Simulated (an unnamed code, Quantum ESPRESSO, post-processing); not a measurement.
# Screening and band shifts of 1T-MgCl2, 1 layer, part 6 of 6

Wanted: polarisability and gap of 1T-MgCl2, 1 layer against a perpendicular field.

Quantum ESPRESSO 7.5; plane-wave DFT, vdW-DF-cx, GBRV ultrasoft pseudopotentials made under PBE; geometry and cross-check by the unnamed code with PAW datasets.

So far. Step 14 (Valence density): The density integrates to 24.000 electrons, as the 24 of the input ask. Step 19 (Cross-check with the unnamed code: field 0.1 V/Å): At 0.1 V/Å the unnamed code's dipole is 0.0241 e Å against 0.0242 from pw.x, under another functional.

## (20) The same in the unnamed code: field -0.1 V/Å

Level of this step: plane-wave DFT, PBE, unnamed-code PAW (unnamed code).

Contents of input.yaml:

```yaml
crystal:
  lattice:
    - [3.6700703405, 0.0, 0.0]
    - [-1.8350351702, 3.1783741485, 0.0]
    - [0.0, 0.0, 19.1879856032]
  atoms:
    - { symbol: Cl, position: [0.6666666667, 0.3333333333, 0.4283165502] }
    - { symbol: Mg, position: [0.0, 0.0, 0.4999999369] }
    - { symbol: Cl, position: [0.3333333333, 0.6666666667, 0.571683513] }
kpoints:
  mp_grid: { grid: [12, 12, 1] }
hamiltonian:
  xc: pbe
scf:
  occupations: { method: fermi_dirac, width: 0.054 }
  convergence: { dr2_threshold: 1.0e-09 }
efield:
  axis: 3
  dipole_correction: true
  ramp_position: 0.97
  ramp_width: 0.04
  amplitude: -0.1
output:
  write_potential: true
  write_density: true
  volumetric_format: npy
```

Started as:

```bash
$ dft run input.yaml --threads 4 --pin off --max-ram 8192MiB --backend cpu --events-out ev --progress --plain --runs-dir out
```

Numbers of over 12 decimals in the logs are rounded to 6 here.

The program printed:

```text
[...]
Crystal: 3 atoms, lattice volume = 223.825 Å³
Basis set: ecut = 420 eV, 4361 PW (Γ)
Bands: 16, of which v1, the nominal top of the filled ones, is band 12 counted from 1 (11 counted from 0)
Symmetry: 6 space group operations
k-points: 19 of 144 (time reversal used)
[...]
--- Band table (eV; the first three rows and the last of 19) ---
  k-point 0: bands = [... 8 lower, -5.6331, -5.4974, -5.2619, -5.2619, 0.7108, 1.9467, 2.5430, 3.0702]
  k-point 1: bands = [... 8 lower, -5.6874, -5.4537, -5.3909, -5.2799, 0.9500, 2.1691, 2.6523, 3.1543]
  k-point 2: bands = [... 8 lower, -5.8377, -5.8233, -5.3629, -5.3365, 1.5136, 2.5989, 2.9827, 3.3876]
  k-point 18: bands = [... 8 lower, -7.3543, -6.6678, -5.6885, -5.6506, 2.6490, 4.2817, 4.2977, 5.1675]
[key lines of the parts left out:]
SCF converged after 10 iterations
Free energy (F): -4088.407946 eV
Fermi energy:    -2.198479 eV
Dipole field:    D = -0.019478 V/Å  (p = -0.024093 e·Å, saw-weighted, corrected)
```

Run time: 4.3 s. Hardware: 4 threads of Arm Neoverse N1, shared host; peak memory 0.42 GiB; 16 s of CPU time.

Read from the output:

* Fermi energy: -2.198 eV
* dipole along the normal: -0.02409 e·Å

## (21) Dipole against field, the unnamed code

Dipole along the normal, dipole moment against applied field:

```
applied field (V/Å)  dipole along the normal, dipole moment (e·Å)
            -0.1000                                       -0.0241
             0.0000                                       -2.6e-5
             0.1000                                        0.0241
```

## (22) Ground state, with degauss = 0.05 and nosym = True

A sensitivity test on the input.

Level of this step: plane-wave DFT, vdW-DF-cx, GBRV ultrasoft pseudopotentials made under PBE (Quantum ESPRESSO 7.5). input_dft overrides the functional of the files.

Contents of f1.w0.in:

```
&control
  prefix = 'f1.w0'
  outdir = './out'
  pseudo_dir = './pseudo'
  calculation = 'scf'
  tprnfor = .true.
  tefield = .true.
  dipfield = .true.
/
&system
  ibrav = 0
  nat = 3
  ntyp = 2
  ecutwfc = 40
  ecutrho = 200
  input_dft = 'vdw-df-cx'
  occupations = 'smearing'
  smearing = 'fd'
  degauss = 0.05
  edir = 3
  emaxpos = 0.97
  eopreg = 0.04
  eamp = 0.00194469
  nosym = .true.
/
&electrons
  conv_thr = 1e-09
  mixing_beta = 0.4
  electron_maxstep = 120
  mixing_mode = 'plain'
/
ATOMIC_SPECIES
  Cl  35.4500  cl_pbe_v1.4.uspp.F.UPF
  Mg  24.3050  mg_pbe_v1.4.uspp.F.UPF
CELL_PARAMETERS angstrom
  3.67007034047250 0.00000000000000 0.00000000000000
  -1.83503517023625 3.17837414852499 -0.00000000000000
  0.00000000000000 0.00000000000000 19.18798560320000
ATOMIC_POSITIONS crystal
  Cl  0.666666666667 0.333333333333 0.428316550165
  Mg  -0.000000000000 0.000000000000 0.499999936859
  Cl  0.333333333333 0.666666666667 0.571683512976
K_POINTS automatic
  12 12 1 0 0 0
```

Started as:

```bash
$ OMP_NUM_THREADS=1 mpirun -n 4 pw.x -nk 4 -in f1.w0.in > f1.w0.out
```

The program printed:

```text
[banner, memory and clock lines left out]
Program PWSCF v.7.5 starts
[citation notice left out]

[...]
bravais-lattice index     =            0
     lattice parameter (alat)  =       6.9354  a.u.
     unit-cell volume          =    1510.4467 (a.u.)^3
     number of atoms/cell      =            3
     number of atomic types    =            2
     number of electrons       =        24.00
     number of Kohn-Sham states=           16
     kinetic-energy cutoff     =      40.0000  Ry
     charge density cutoff     =     200.0000  Ry
     scf convergence threshold =      1.0E-09
     mixing beta               =       0.4000
     number of iterations used =            8  plain     mixing
     Exchange-correlation= VDW-DF-CX
                           (   1   4  27   0   1   0   0)

[...]
PseudoPot. # 1 for Cl read from file:
     ./pseudo/cl_pbe_v1.4.uspp.F.UPF
     Pseudo is Ultrasoft + core correction, Zval =  7.0
     Generated by new atomic code, or converted to UPF format
     Using radial grid of  909 points,  6 beta functions with:
                l(1) =   0
                l(2) =   0
                l(3) =   1
                l(4) =   1
                l(5) =   2
                l(6) =   2
     Q(r) pseudized with  8 coefficients,  rinner =    1.300   1.300   1.300
                                                       1.300   1.300

     PseudoPot. # 2 for Mg read from file:
     ./pseudo/mg_pbe_v1.4.uspp.F.UPF
     Pseudo is Ultrasoft, Zval = 10.0
     Generated by new atomic code, or converted to UPF format
     Using radial grid of  821 points,  7 beta functions with:
                l(1) =   0
                l(2) =   0
                l(3) =   0
                l(4) =   1
                l(5) =   1
                l(6) =   2
                l(7) =   2
     Q(r) pseudized with  8 coefficients,  rinner =    1.200   1.200   1.200
                                                       1.200   1.200

     atomic species   valence    mass     pseudopotential
     Cl                7.00    35.45000     Cl( 1.00)
     Mg               10.00    24.30500     Mg( 1.00)

     No symmetry found

[...]
number of k points=    74  Fermi-Dirac smearing, width (Ry)=  0.0500
[...]
Dense  grid:    72127 G-vectors     FFT dimensions: (  32,  32, 180)

     Smooth grid:    51373 G-vectors     FFT dimensions: (  27,  27, 150)

     Initial potential from superposition of free atoms

     starting charge      23.6998, renormalised to      24.0000

     negative rho (up, down):  3.078E-02 0.000E+00

     %%%%%%%%%%%%%%%%%%%%%%%%%%%%%%%%%%%%%%%%%%%%%%%%%%%%%%%%%%%%%%%%%%%%%%%%
     %                                                                      %
     % You are using vdW-DF, which was implemented by the Thonhauser group. %
     % possible and the two reviews that describe the various versions:     %
     %                                                                      %
     %                                                                      %
     % If you are calculating stress with vdW-DF, please also cite:         %
     %                                                                      %
     %                                                                      %
     %%%%%%%%%%%%%%%%%%%%%%%%%%%%%%%%%%%%%%%%%%%%%%%%%%%%%%%%%%%%%%%%%%%%%%%%

     %%%%%%%%%%%%%%%%%%%%%%%%%%%%%%%%%%%%%%%%%%%%%%%%%%%%%%%%%%%%%%%%%%%%%%%%
     %                                                                      %
     %  vdW-DF NEWS:                                                        %
     %                                                                      %
     %  * vdW-DF3 is now available. DOI: 10.1021/acs.jctc.0c00471           %
     %    use with input_dft = 'vdW-DF3-opt1' or 'vdW-DF3-opt2'             %
     %                                                                      %
     %  * Unscreened and range-separated hybrid vdW-DF-cx functionals       %
     %    DOI: 10.1063/1.4986522 and 10.1088/1361-648X/ac2ad2               %
     %    use with input_dft = 'vdW-DF-cx0'    and 'vdW-DF-ahcx'            %
     %  * Unscreened and range-separated hybrid vdW-DF2-b86r functionals    %
     %    DOI: 10.1063/1.4986522 and DOI: 10.1103/PhysRevX.12.041003        %
     %    use with input_dft = 'vdW-DF2-br0' and 'vdW-DF2-ahbr'             %
     %                                                                      %
     %%%%%%%%%%%%%%%%%%%%%%%%%%%%%%%%%%%%%%%%%%%%%%%%%%%%%%%%%%%%%%%%%%%%%%%%

     Adding external electric field

     Computed dipole along edir(3) :
        Dipole               -0.0000 Ry au,         -0.0000 Debye
        Dipole field         -0.0000 Ry au,

        E field amplitude [Ha a.u.]:  1.9447E-03
        Potential amp.        0.1354 Ry
        Total length         34.8096 bohr

     Starting wfcs are   13 randomized atomic wfcs +    3 random wfcs

     Self-consistent Calculation

     iteration #  1     ecut=    40.00 Ry     beta= 0.40
     Davidson diagonalization with overlap
     ethr =  1.00E-02,  avg # of iterations =  7.0

     Threshold (ethr) on eigenvalues was too large:
     Diagonalizing with lowered threshold

     Davidson diagonalization with overlap
     ethr =  4.26E-04,  avg # of iterations =  4.0

     negative rho (up, down):  3.046E-02 0.000E+00

     Adding external electric field

     Computed dipole along edir(3) :
        Dipole                0.0644 Ry au,          0.1637 Debye
        Dipole field          0.0005 Ry au,

        E field amplitude [Ha a.u.]:  1.9447E-03
        Potential amp.        0.0981 Ry
        Total length         34.8096 bohr

     total energy              =    -192.11831124 Ry
     estimated scf accuracy    <       0.10273282 Ry

     iteration #  2     ecut=    40.00 Ry     beta= 0.40
[...]
negative rho (up, down):  2.992E-02 0.000E+00

[...]
Dipole                0.0420 Ry au,          0.1067 Debye
[...]
E field amplitude [Ha a.u.]:  1.9447E-03
[...]
total energy              =    -192.12365229 Ry
     estimated scf accuracy    <       0.01439620 Ry

     iteration #  3     ecut=    40.00 Ry     beta= 0.40
[...]
negative rho (up, down):  2.953E-02 0.000E+00

[...]
Dipole                0.0679 Ry au,          0.1727 Debye
[...]
E field amplitude [Ha a.u.]:  1.9447E-03
[...]
total energy              =    -192.12556766 Ry
     estimated scf accuracy    <       0.00182620 Ry

     iteration #  4     ecut=    40.00 Ry     beta= 0.40
[...]
negative rho (up, down):  2.931E-02 0.000E+00

[...]
Dipole                0.0541 Ry au,          0.1375 Debye
[...]
E field amplitude [Ha a.u.]:  1.9447E-03
[...]
total energy              =    -192.12575975 Ry
     estimated scf accuracy    <       0.00039224 Ry

     iteration #  5     ecut=    40.00 Ry     beta= 0.40
[...]
negative rho (up, down):  2.924E-02 0.000E+00

[...]
Dipole                0.0582 Ry au,          0.1480 Debye
[...]
E field amplitude [Ha a.u.]:  1.9447E-03
[...]
total energy              =    -192.12581117 Ry
     estimated scf accuracy    <       0.00003935 Ry

     iteration #  6     ecut=    40.00 Ry     beta= 0.40
[...]
negative rho (up, down):  2.923E-02 0.000E+00

[...]
Dipole                0.0590 Ry au,          0.1501 Debye
[...]
E field amplitude [Ha a.u.]:  1.9447E-03
[...]
total energy              =    -192.12581507 Ry
     estimated scf accuracy    <       0.00000398 Ry

     iteration #  7     ecut=    40.00 Ry     beta= 0.40
[...]
negative rho (up, down):  2.922E-02 0.000E+00

[...]
Dipole                0.0583 Ry au,          0.1483 Debye
[...]
E field amplitude [Ha a.u.]:  1.9447E-03
[...]
total energy              =    -192.12581543 Ry
     estimated scf accuracy    <       0.00000031 Ry

     iteration #  8     ecut=    40.00 Ry     beta= 0.40
[...]
negative rho (up, down):  2.920E-02 0.000E+00

[...]
Dipole                0.0584 Ry au,          0.1484 Debye
[...]
E field amplitude [Ha a.u.]:  1.9447E-03
[...]
total energy              =    -192.12581514 Ry
     estimated scf accuracy    <       0.00000004 Ry

     iteration #  9     ecut=    40.00 Ry     beta= 0.40
[...]
negative rho (up, down):  2.920E-02 0.000E+00

[...]
Dipole                0.0585 Ry au,          0.1488 Debye
[...]
E field amplitude [Ha a.u.]:  1.9447E-03
[...]
total energy              =    -192.12581497 Ry
     estimated scf accuracy    <       0.00000001 Ry

     iteration # 10     ecut=    40.00 Ry     beta= 0.40
[...]
negative rho (up, down):  2.920E-02 0.000E+00

[...]
Dipole                0.0587 Ry au,          0.1491 Debye
[...]
E field amplitude [Ha a.u.]:  1.9447E-03
[...]
End of self-consistent calculation

          k = 0.0000 0.0000 0.0000 (  6343 PWs)   bands (ev):

   -78.5266 -45.2767 -45.2703 -45.2703 -18.7279 -18.0720  -7.7636  -5.7302
    -5.7302  -5.5929  -5.3568  -5.3568   0.5915   1.6644   2.0553   2.5347

          k = 0.0000 0.0962 0.0000 (  6368 PWs)   bands (ev):

   -78.5266 -45.2767 -45.2706 -45.2703 -18.6932 -18.0561  -7.7365  -6.0050
    -5.7841  -5.5469  -5.4866  -5.3752   0.8175   1.7935   2.2465   2.6487

[...]
the Fermi energy is    -1.6714 ev

!    total energy              =    -192.12581461 Ry
     estimated scf accuracy    <          8.5E-10 Ry
     smearing contrib. (-TS)   =      -0.01186808 Ry
     internal energy E=F+TS    =    -192.11394653 Ry

     The total energy is F=E-TS. E is the sum of the following terms:
     one-electron contribution =    -767.37642493 Ry
     hartree contribution      =     381.11646485 Ry
     xc contribution           =     -35.66856459 Ry
     ewald contribution        =     229.81477771 Ry
     electric field correction =      -0.00019957 Ry

     convergence has been achieved in  10 iterations

     negative rho (up, down):  2.920E-02 0.000E+00

     Forces acting on atoms (cartesian axes, Ry/au):

     atom    1 type  1   force =     0.00000006   -0.00000002    0.00062360
     atom    2 type  2   force =     0.00000003   -0.00000005    0.00172416
     atom    3 type  1   force =    -0.00000009    0.00000006   -0.00234776

     Total force =     0.002979     Total SCF correction =     0.000060

[...]
```

The changed values were drawn from a wide range, not chosen for quality; the comparison shows what they did here together.

Beside the run it was changed from:

```
                     quantity   this run  unchanged run  difference
dipole along the normal (e·Å)    0.03104        0.02421      0.0068
             free energy (eV)  -2614.005      -2613.981      -0.024
               SCF iterations         10              7
```

The free energy moves by -7.9 meV an atom.

This run starts from superposed atoms, the unchanged one from a saved density, so their iteration counts don't compare.

The free energy holds the smearing's entropy term, so it moves with degauss by construction.

The physical values in this table move by up to 28 %.

## (23) The arithmetic

α = Δp/E = (0.02421 − (0.00000)) e Å / 0.1 V/Å = 0.2421 e Å²/V; times e/(4πε₀) = 14.40 V Å this is 3.487 Å³. With A = 11.665 Å², 4πα/A = 3.756 Å.

## (24) Outcome

| Quantity | Value |
| --- | --- |
| polarisability along the normal, a cell | 3.49 Å³ |
| sheet polarisability 4πα/A | 3.76 Å |
| dipole without a field | 0 e·Å |
| Kohn-Sham ionisation potential, upper face | 8.35 eV |
| gap along the path at 0 V/Å | 5.97 eV |
| gap along the path at 0.2 V/Å | 5.92 eV |
| gap along the path at -0.2 V/Å | 5.92 eV |

What this shows: The sheet answers a field with a polarisability of 3.49 Å³ a cell, or 4πα/A = 3.76 Å (vdW-DF-cx, GBRV ultrasoft (made under PBE)). In pw.x the dipole follows the field linearly over the range tried. A perfect conductor 3.76 Å thick would screen alike; the outer atoms lie 2.75 Å apart. At 0.1 V/Å the sheet takes 0.376 eV off the potential drop. At 0.2 V/Å the gap along the path goes from 5.97 to 5.92 eV. Quantum ESPRESSO and the unnamed code give 3.487 and 3.469 Å³ for the polarisability (pw.x from 0 and 0.1 V/Å, the unnamed code from ±0.1 V/Å, under PBE), which agree. The ions stay at their zero-field places, so this is the electrons' response alone. Semilocal gaps are too small, and in strong fields empty levels can belong to the vacuum.

[Logs are printed without paths, hosts, clocks, repeated set-up lines and the standing remarks that a program may print on its own settings, such as how far it seeks lower states.]

[Hosts, paths, dates, database ids (printed as entryN), source tags and the programs' standing remarks are cut or masked in the printed files.]

[Maps of the electrostatic potential energy from the unnamed code leave out the sawtooth potential of an applied field or a dipole correction, so their vacuum need not be flat; planar profiles and work functions include it.]
